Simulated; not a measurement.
# The vacancy V_C in K2PtC2 (P-3m1) at charge +3, part 2 of 2

Wanted: the geometry of V_C at charge +3 in K2PtC2 (P-3m1), and the states that it brings. We take a cell of 40 host atoms with 1 C taken out.

Plane-wave PAW DFT, PBEsol; relaxation and single points of a defect supercell at fixed charge in a uniform background.

So far: Set-up; Geometry, PBEsol.

### Step 3. Single point

Level of this step: plane-wave PAW DFT, PBEsol; single point of a charged defect supercell on the structure relaxed with PBEsol.

This run also reports how far each state near the gap is spread, and the spin density at the nuclei.

File qp3_M1.point/input.yaml:

```yaml
crystal:
  checkpoint: "../qp3_M1.relax.run"
  host: checkpoint
total_charge: 3
basis:
  ecutwfc: 420
  xc_grid: 2
hamiltonian:
  xc: pbesol
kpoints:
  mp_grid: { grid: [1, 1, 1], shift: [0.25, 0.25, 0.25] }
magnetization:
  spin_polarized: true
  initial_magnetization: 1
  spin_locking: { lock_magnetization: hard }
scf:
  occupations: { method: fermi_dirac, width: 0.01 }
  max_iter: 60
output:
  forces: true
  eigenvalues: true
  charged_corrections:
    epsilon: [3.44, 3.44, 16.86]
    static_epsilon: [5.98, 5.98, 26.06]
    defect_position: [0.5, 0.5, 0.561057]
  eigenstates: { localisation: true }
  populations: true
  efg: {}
checkpoint:
  read: "../qp3_M1.relax.run"
  write: "../qp3_M1.point.run"
  compress: false
  write_wavefunctions: false
  write_every: 100000
```

Run with:

```sh
dft run input.yaml --threads 4 --pin off --max-ram 6594MiB --backend cpu --events-out ev --progress --plain --runs-dir out
```

Numbers of over 12 decimals in the logs are rounded to 6 here.

Log:

```text
[...]
crystal.checkpoint: the structure is that of <dir>, a `relax` run, at its step 8: its result, under pbesol at a charge of 3 e; 39 atoms read, 0 with a starting moment; crystal.structure_sha256 for this input is
Pt: output.efg is read without spin–orbit coupling, which moves field gradients at and beside such atoms by some per cent and up to a factor of two; PAW files take it under magnetization.noncollinear and magnetization.spin_orbit
[...]
Crystal: 39 atoms, lattice volume = 934.964 Å³
Basis set: ecut = 420 eV, 18287 PW (Γ), exchange–correlation on 144×144×144 points (8 copies of the dense FFT grid, shifted against one another)
Bands: 212, of which v1, the nominal top of the filled ones, is band 173 counted from 1 (172 counted from 0)
Symmetry: 1 space group operations
[...]
k-points: 1
[...]
Stability of the state it starts from, as read at its close in the collinear treatment: not read negative (Ritz values of 1 − χ₀K, real part plus size of imaginary part, from 0.80 to 1.0, by its mixing steps under no symmetry); [...]
Starting moments: Σ|m| = 1 μB on 39 of 39 sites; this step starts from the density that it was given
[...]
iter 1 solved again at ethr=1.68e-6 eV; its pass at ethr=3.10e-3 eV (dr2=5.81e-3 eV) is discarded
[...]
SCF iter  19: F=-127041.367062 eV  HF=-127041.367062 eV  |F-HF|=3.23e-9  |Δ(HF+E_count)|=  9.90e-10  Δρ=3.27e-7 (↑1.34e-7 ↓3.27e-7)  dr2=3.73e-9  dr2_m=2.63e-10  M=1.000 μB ∫|m|=1.306 μB  ethr=1.61e-12  ⟨swp⟩=2.5  Hψ=772  notcnv=0
SCF 1 converged in 19 iterations: F = -127041.367062 eV  dr2 = 3.73e-9
[...]
SCF converged after 19 iterations
[...]
Magnetization: 1.0000 μB (173.0000 up, 172.0000 down)
Absolute magnetization: 1.3042 μB (∫|ρ↑−ρ↓|, with the PAW one-centre terms)
[...]
Per-site moments (μB) at R_I (Å): [(-0.000139018, 1.208312), (0.000194434, 1.210446), (0.080423, 0.806498), [... 36 left out ...]
Free energy (F): -127041.367062 eV
[...]
Internal energy: -127041.354233 eV  (E = F + TS)
E sigma→0 (E₀):  -127041.360648 eV
Entropy (-TS):   -0.012828 eV (-0.329 meV/atom)
Fermi energy:    5.328585 (↑ 5.376171, ↓ 5.328575) eV
[...]
--- Forces (eV/Å), atoms counted from 1 ---
  atom   1  K     -0.00761949    -0.00174210     0.00035626
  atom   2  K     -0.00150085    -0.00604493    -0.00133206
  [... 4 atoms left out ...]
  atom   7  K     -0.00045439    -0.00576446     0.00056932
  [... 9 atoms left out ...]
  atom  17  K     -0.00233804    -0.00027458     0.00053138
  [... 3 atoms left out ...]
  atom  21  K      0.00353628    -0.00060427     0.00037387
  [... 9 atoms left out ...]
  atom  31  K     -0.00041320     0.00771521    -0.00078988
  [... 1 atom left out ...]
  atom  33  Pt     0.00098072    -0.00146366    -0.00116242
  atom  34  C      0.00040411     0.00229067     0.00323683
  [... 2 atoms left out ...]
  atom  37  K      0.00650875     0.00013809     0.00035563
  atom  38  Pt     0.00038711    -0.00122144    -0.01544270
  atom  39  C      0.00018684     0.00050517     0.01862038
  max |Σ_I F_I| component: 5.19e-6 eV/Å
--- PAW observables at the nuclei: V_zz in 10²¹ V/m², potentials from the cell's mean, atoms counted from 1 ---
  atom   1  K  V_zz =    -2.594507   η = 0.7086   by run symmetry: allowed
            electrostatic potential = -2064.966459 V   contact ρ = 34666.622258 e/Å³   contact ρ_s (e/Å³): all electrons -0.052906, valence -0.052103
  [... 10 lines on atoms farther from the defect left out ...]
  atom   7  K  V_zz =    -2.375015   η = 0.4533   by run symmetry: allowed
[...]
atom  17  K  V_zz =    -2.312312   η = 0.4072   by run symmetry: allowed
[...]
atom  21  K  V_zz =    -2.534218   η = 0.6361   by run symmetry: allowed
[...]
atom  31  K  V_zz =    -2.576250   η = 0.6651   by run symmetry: allowed
[...]
atom  33  Pt V_zz =   -58.512538   η = 0.0874   by run symmetry: allowed
[...]
atom  34  C  V_zz =    -8.179516   η = 0.0679   by run symmetry: allowed
[...]
atom  37  K  V_zz =    -2.399736   η = 0.4503   by run symmetry: allowed
[...]
atom  38  Pt V_zz =   +19.908512   η = 0.1029   by run symmetry: allowed
[...]
atom  39  C  V_zz =    -3.657588   η = 0.0348   by run symmetry: allowed
[...]
F Makov-Payne    = n/a  (the rows are of the electrons' constant alone; dft place-levels tells what screens the charge)
[...]
--- Band table (eV) ---
[...]
--- Löwdin populations: 39 sites ---
  site symbol       q [e]    m [muB]
     0      K      8.2590    -0.0035
     1      K      8.2506    -0.0016
  [... 4 atoms left out ...]
     6      K      8.2589    -0.0014
  [... 9 atoms left out ...]
    16      K      8.2636    -0.0025
  [... 3 atoms left out ...]
    20      K      8.2648    -0.0047
  [... 9 atoms left out ...]
    30      K      8.2577    -0.0037
  [... 1 atom left out ...]
    32     Pt     17.6860    -0.0101
    33      C      4.5649    -0.0845
  [... 2 atoms left out ...]
    36      K      8.2620    -0.0021
    37     Pt     18.1095     0.0003
    38      C      4.2570    -0.0110
  spilling = 0.003720 (of n_electrons = 345.000000)
```

Wall time 57 s (4 threads of Arm Neoverse V1, shared host); peak memory 2.2 GiB; 3.6 min of CPU time.

States next to the filling edge at the first k-point, on the run's own zero (eigenstates.tsv). The participation number counts the atoms that a state is spread over, of 39; bands count from 0.

```
spin  band  energy (eV)  occupation  participation  largest share on  share
down   166        4.312        1.00            6.5               Pt8   0.20
down   167        5.229        1.00           14.1               Pt3   0.12
down   168        5.244        1.00           12.4              Pt13   0.15
down   169        5.270        1.00           19.1              Pt13   0.09
down   170        5.297        0.96           11.7              Pt28   0.15
down   171        5.316        0.79           17.1               Pt8   0.11
down   172        5.339        0.26           16.2               Pt8   0.11
down   173        5.455        0.00            4.6               C34   0.39
down   174        5.464        0.00            5.1               C34   0.37
down   175        6.895        0.00            3.9              Pt38   0.46
down   176        7.522        0.00           21.7              Pt38   0.13
  up   167        5.120        1.00           12.2               Pt3   0.15
  up   168        5.171        1.00           17.1              Pt13   0.10
  up   169        5.215        1.00           17.3              Pt13   0.10
  up   170        5.222        1.00           16.3              Pt28   0.11
  up   171        5.228        1.00           11.2              Pt13   0.17
  up   172        5.249        1.00           14.9              Pt23   0.13
  up   173        5.503        0.00            4.1               C34   0.41
  up   174        5.524        0.00            4.4               C34   0.40
  up   175        6.905        0.00            3.9              Pt38   0.46
  up   176        7.517        0.00           26.3              Pt38   0.11
  up   177        7.580        0.00           33.0              Pt38   0.06
```

Löwdin populations of the atoms near the centre, and their excess over far atoms of the same element, which can also hold differences between inequivalent host sites (the log counts sites from 0):

```csv
atom,distance from the centre (Å),electrons,excess
C34,1.36,4.565,0.029
Pt38,2.03,18.110,0.108
K7,3.05,8.259,0.008
K17,3.05,8.264,0.012
K37,3.05,8.262,0.011
Pt33,3.16,17.686,-0.315
K1,3.57,8.259,0.008
K21,3.57,8.265,0.014
```

The largest moments in the atoms' spheres: Pt8 0.08, Pt3 0.08, Pt28 0.07, Pt23 0.07, Pt18 0.06, Pt13 0.06 μB.

Contact couplings A = (2/3) μ0 ge μB gN μN ρs / (2S h), for each element's most abundant magnetic isotope:

```csv
atom,isotope,distance from the centre (Å),contact spin density (e/Å³),A (MHz)
Pt3,195Pt,6.03,-0.815,-117.9
Pt8,195Pt,5.45,-0.713,-103.0
Pt23,195Pt,6.03,-0.691,-99.9
Pt28,195Pt,5.45,-0.639,-92.3
Pt13,195Pt,6.02,-0.612,-88.4
Pt18,195Pt,5.44,-0.562,-81.3
Pt33,195Pt,3.16,0.195,28.2
Pt38,195Pt,2.03,0.114,16.5
C34,13C,1.36,-0.0176,-2.9
C9,13C,6.42,-0.0157,-2.6
```

From the caveats of place-levels on the PBEsol run of this state at one point at (¼, ¼, ¼), each cut to its opening words:

- charge +3 (1 μB): how wide its charge is, is not read beside other atoms or cores, and a band state would take no correction
- charge +3 (1 μB): a band-filling correction moves a carrier to the host's band edge, which changes its energy by -1.290 eV
- charge +3 (1 μB): its displacements don't fall off away from the defect: farther atoms stand 0.013 Å off the host's places

### Step 4. Summary of results

- charge: +3
- total moment: 1.00 μB, locked in the input
- energy gained in the first finished relaxation of this state as set up: 0.70 eV, from the randomly displaced start
- largest displacement from the ideal sites: 0.14 Å
- atoms nearest to the centre: C 1.36, Pt 2.03, K 3.05, K 3.05, K 3.05, Pt 3.16 Å
- states at the filling edge: filled in part

**Reading.** At charge +3 the cell relaxes by 0.70 eV from its start (a figure that depends in part on that start) in its first finished relaxation; after the last one (PBEsol) atoms stand up to 0.14 Å from the ideal sites. place-levels (PBEsol) holds charge +3 at 1 μB, and puts (+3/+2) at 0.00 eV (with band filling) above the valence top, with a gap of 0.88 eV. The energy fell by 0.698 eV from the randomly displaced start; against the sites as typed, K21 ends farthest off, by 0.14 Å. Under PBEsol at one point at (¼, ¼, ¼), some levels at the filling edge are filled in part, under a smearing of 0.01 eV. Under PBEsol at one point at (¼, ¼, ¼), the place-levels run that reads this state adds a band-filling term of -1.29 eV, which it does where it finds carriers beyond a band edge of the host. Under PBEsol the spin or a carrier reads as spread out; as far as it is, those hyperfine couplings shrink as the cell grows and aren't those of a centre alone. What this leaves open: one k-point off the zone centre stands for the whole zone; PBEsol makes the gap too small and tends to spread out bound carriers; spin–orbit coupling, which can matter with heavy atoms, is left out.

[Logs are printed without paths, hosts, clocks, repeated set-up lines and the standing remarks that a program may print on its own settings, such as how far it seeks lower states.]

[Hosts, paths, dates, database ids (printed as entryN), source tags and the programs' standing remarks are cut or masked in the printed files.]

[A defect's name tells the site on which it was built; relaxed atoms can leave that site.]

[For some hosts the program warned that the k-mesh of the response run may be too coarse for force constants and the static dielectric constant; such warnings are not shown here.]
